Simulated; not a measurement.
Records of electronic-structure calculations.

```
! title: Collinear magnetic orders of Gd2Ti2O7
! method: PBEsol with U = 6 eV on Gd f and U = 3 eV on Ti d; plane-wave spin-polarised DFT, collinear, default PAW files, self-consistent single point (and 2 further levels or steps)
! program: unnamed code
! settings of one run: cutoff 420 eV, 4×4×4 k-mesh, Fermi-Dirac occupations, smearing width 0.1 eV, start orbitals atoms, PAW set soft 2
! cost: 8 runs, 39 s in all on 1 × NVIDIA GB200 with 32 threads of Arm Neoverse V2, shared host (the runs of this entry)
! notes: In doubt: couplings from runs with rigid moments are approximate, which bears on exchange couplings and what follows from them. Functional: PBEsol with U = 6 eV on Gd f and U = 3 eV on Ti d. The cell is a computed entry of a database, at its computed volume; whether it is the phase that this substance takes at low temperature was not checked, so the results belong to this structure alone. The 4f shell is half filled, so it carries no orbital moment to first order.
! lowest state found: antiferromagnetic (initial antiferro +−−+−+−+)
! largest site moment in that state: 6.81 μB
! net moment a cell in that state: 0 μB
! next state: ferrimagnetic, 0.213 meV a magnetic atom higher
CELL_PARAMETERS angstrom
0.00000 5.09341 5.09341
5.09341 0.00000 5.09341
5.09341 5.09341 0.00000
ATOMIC_POSITIONS crystal
Gd 0.12500 0.12500 0.62500
Gd 0.12500 0.62500 0.12500
Gd 0.62500 0.12500 0.12500
Gd 0.12500 0.12500 0.12500
Ti 0.62500 0.62500 0.12500
Ti 0.62500 0.12500 0.62500
Ti 0.12500 0.62500 0.62500
Ti 0.62500 0.62500 0.62500
O 0.25000 0.25000 0.25000
O 0.00000 0.00000 0.00000
O 0.54713 0.95287 0.54713
O 0.29713 0.70287 0.29713
O 0.54713 0.54713 0.95287
O 0.95287 0.54713 0.54713
O 0.54713 0.95287 0.95287
O 0.95287 0.95287 0.54713
O 0.95287 0.54713 0.95287
O 0.70287 0.29713 0.29713
O 0.29713 0.70287 0.70287
O 0.70287 0.29713 0.70287
O 0.29713 0.29713 0.70287
O 0.70287 0.70287 0.29713
```

```
! title: MnSb2O6: which magnetic order is lowest
! method: PBEsol with U = 4 eV on Mn d; plane-wave spin-polarised DFT, collinear, default PAW files, self-consistent single point (and 2 further levels or steps)
! program: unnamed code
! settings of one run: cutoff 420 eV, 4×4×6 k-mesh, Fermi-Dirac occupations, smearing width 0.02 eV, start orbitals atoms, PAW set soft 2
! cost: 4 runs, 34 s in all on 1 × NVIDIA GB200 with 32 threads of Arm Neoverse V2, shared host (the runs of this entry)
! notes: In doubt: couplings from runs with rigid moments are approximate, which bears on exchange couplings and what follows from them; warnings of the run leave room for a lower electronic state (in some of the runs), so energies may not be the lowest and differences between runs may mislead. The run is spin-polarised, with a total moment of 5.00 μB a cell. The program’s warnings: symmetry narrowed by occupation matrices. Functional: PBEsol with U = 4 eV on Mn d. The cell is a database entry; whether it is the phase that this substance takes at low temperature was not checked, so the results belong to this structure alone. A coupling run on the lowest state with moments reads a negative rotation (-5.6 meV a cell at q = (0.00, 0.00, 0.17) of its cell, a point of a coarse mesh), so another order, collinear or not, may lie lower; [rest of the remark cut]
! lowest state found: ferrimagnetic (initial ferri ++−)
! largest site moment in that state: 4.22 μB
! net moment a cell in that state: 5 μB
! next state: ferromagnetic, 4.52 meV a magnetic atom higher
CELL_PARAMETERS angstrom
8.80200 0.00000 0.00000
-4.40100 7.62276 0.00000
0.00000 0.00000 4.72100
ATOMIC_POSITIONS crystal
Mn 0.63800 0.00000 0.00000
Mn 0.00000 0.63800 0.00000
Mn 0.36200 0.36200 0.00000
Sb 0.30740 0.00000 0.50000
Sb 0.00000 0.30740 0.50000
Sb 0.69260 0.69260 0.50000
Sb 0.00000 0.00000 0.00000
Sb 0.33333 0.66667 0.50700
Sb 0.66667 0.33333 0.49300
O 0.10130 0.89050 0.76440
O 0.10950 0.21080 0.76440
O 0.78920 0.89870 0.76440
O 0.89050 0.10130 0.23560
O 0.21080 0.10950 0.23560
O 0.89870 0.78920 0.23560
O 0.22350 0.77360 0.28420
O 0.22640 0.44990 0.28420
O 0.55010 0.77650 0.28420
O 0.77360 0.22350 0.71580
O 0.44990 0.22640 0.71580
O 0.77650 0.55010 0.71580
O 0.47240 0.58980 0.73000
O 0.41020 0.88260 0.73000
O 0.11740 0.52760 0.73000
O 0.58980 0.47240 0.27000
O 0.88260 0.41020 0.27000
O 0.52760 0.11740 0.27000
```

```
! title: Ta2Co4O9: which magnetic order is lowest
! method: PBEsol with U = 3.5 eV on Co d; plane-wave spin-polarised DFT, collinear, default PAW files, self-consistent single point (and 2 further levels or steps)
! program: unnamed code
! settings of one run: cutoff 420 eV, 8×8×2 k-mesh, Fermi-Dirac occupations, smearing width 0.1 eV, start orbitals atoms, PAW set soft 2
! cost: 7 runs, 61 s in all on 1 × NVIDIA GB200 with 32 threads of Arm Neoverse V2, shared host (the runs of this entry)
! notes: In doubt: couplings from runs with rigid moments are approximate, which bears on exchange couplings and what follows from them; warnings of the run leave room for a lower electronic state (in some of the runs), so energies may not be the lowest and differences between runs may mislead. Functional: PBEsol with U = 3.5 eV on Co d. The cell is a computed entry of a database, at its computed volume; whether it is the phase that this substance takes at low temperature was not checked, so the results belong to this structure alone. A coupling run on the lowest state with moments reads a negative rotation (-22 meV a cell at q = (0.00, 0.00, 0.00) of its cell, a point of a coarse mesh), so another order, collinear or not, may lie lower; [rest of the remark cut]
! lowest state found: antiferromagnetic (initial antiferro +−−+−−++)
! largest site moment in that state: 2.56 μB
! net moment a cell in that state: 0 μB
! next state: antiferromagnetic, 1.35 meV a magnetic atom higher
CELL_PARAMETERS angstrom
5.20793 0.00000 0.00000
-2.60397 4.51020 0.00000
0.00000 0.00000 14.31474
ATOMIC_POSITIONS crystal
Ta 0.00000 0.00000 0.64329
Ta 0.00000 0.00000 0.85671
Ta 0.00000 0.00000 0.14329
Ta 0.00000 0.00000 0.35671
Co 0.33333 0.66667 0.51462
Co 0.33333 0.66667 0.80834
Co 0.33333 0.66667 0.30834
Co 0.33333 0.66667 0.01461
Co 0.66667 0.33333 0.69166
Co 0.66667 0.33333 0.19166
Co 0.66667 0.33333 0.48539
Co 0.66667 0.33333 0.98538
O 0.00000 0.71229 0.25000
O 0.02164 0.68000 0.91553
O 0.32000 0.97836 0.41553
O 0.00000 0.28771 0.75000
O 0.02164 0.34164 0.41553
O 0.32000 0.34164 0.91553
O 0.28771 0.28771 0.25000
O 0.34164 0.32000 0.58447
O 0.65836 0.97836 0.91553
O 0.28771 0.00000 0.75000
O 0.34164 0.02164 0.08447
O 0.65836 0.68000 0.41553
O 0.71229 0.71229 0.75000
O 0.68000 0.65836 0.08447
O 0.97836 0.65836 0.58447
O 0.68000 0.02164 0.58447
O 0.71229 0.00000 0.25000
O 0.97836 0.32000 0.08447
```

```
! title: Magnetic state of Ca2RuO4 from several starts
! method: PBEsol with U = 2 eV on Ru d; plane-wave spin-polarised DFT, collinear, default PAW files, self-consistent single point (and 2 further levels or steps)
! program: unnamed code
! settings of one run: cutoff 420 eV, 4×4×2 k-mesh, Fermi-Dirac occupations, smearing width 0.1 eV, start orbitals atoms, PAW set soft 2
! cost: 9 runs, 62 s in all on 1 × NVIDIA GB200 with 32 threads of Arm Neoverse V2, shared host (the runs of this entry)
! notes: In doubt: couplings from runs with rigid moments are approximate, which bears on exchange couplings and what follows from them; warnings of the run leave room for a lower electronic state (in some of the runs), so energies may not be the lowest and differences between runs may mislead. Functional: PBEsol with U = 2 eV on Ru d. The cell is a database entry; whether it is the phase that this substance takes at low temperature was not checked, so the results belong to this structure alone. The self-consistent state leaves out spin–orbit coupling, though moments sit on 4d or 5d atoms.
! lowest state found: antiferromagnetic (initial antiferro +−−+)
! largest site moment in that state: 1.03 μB
! net moment a cell in that state: 0 μB
! next state: antiferromagnetic, 0.478 meV a magnetic atom higher
CELL_PARAMETERS angstrom
5.39450 0.00000 0.00000
0.00000 5.59990 0.00000
0.00000 0.00000 11.76530
ATOMIC_POSITIONS crystal
Ca 0.00420 0.05590 0.35240
Ca 0.49580 0.94410 0.85240
Ca 0.50420 0.44410 0.64760
Ca 0.99580 0.55590 0.14760
Ca 0.99580 0.94410 0.64760
Ca 0.50420 0.05590 0.14760
Ca 0.49580 0.55590 0.35240
Ca 0.00420 0.44410 0.85240
Ru 0.00000 0.00000 0.00000
Ru 0.50000 0.00000 0.50000
Ru 0.50000 0.50000 0.00000
Ru 0.00000 0.50000 0.50000
O 0.19610 0.30180 0.02640
O 0.30390 0.69820 0.52640
O 0.69610 0.19820 0.97360
O 0.80390 0.80180 0.47360
O 0.80390 0.69820 0.97360
O 0.69610 0.30180 0.47360
O 0.30390 0.80180 0.02640
O 0.19610 0.19820 0.52640
O 0.93270 0.97820 0.16450
O 0.56730 0.02180 0.66450
O 0.43270 0.52180 0.83550
O 0.06730 0.47820 0.33550
O 0.06730 0.02180 0.83550
O 0.43270 0.97820 0.33550
O 0.56730 0.47820 0.16450
O 0.93270 0.52180 0.66450
```

[Logs and program files are shortened in this print: banners, set-up blocks, solver, clock and traceback lines can be left out without a mark of their own.]

[Logs are printed without paths, hosts, clocks, repeated set-up lines and the standing remarks that a program may print on its own settings, such as how far it seeks lower states.]

[Hosts, paths, dates, database ids (printed as entryN), source tags and the programs' standing remarks are cut or masked in the printed files.]

[Where a cell is said to come from a database of computed structures, the database is the Materials Project.]
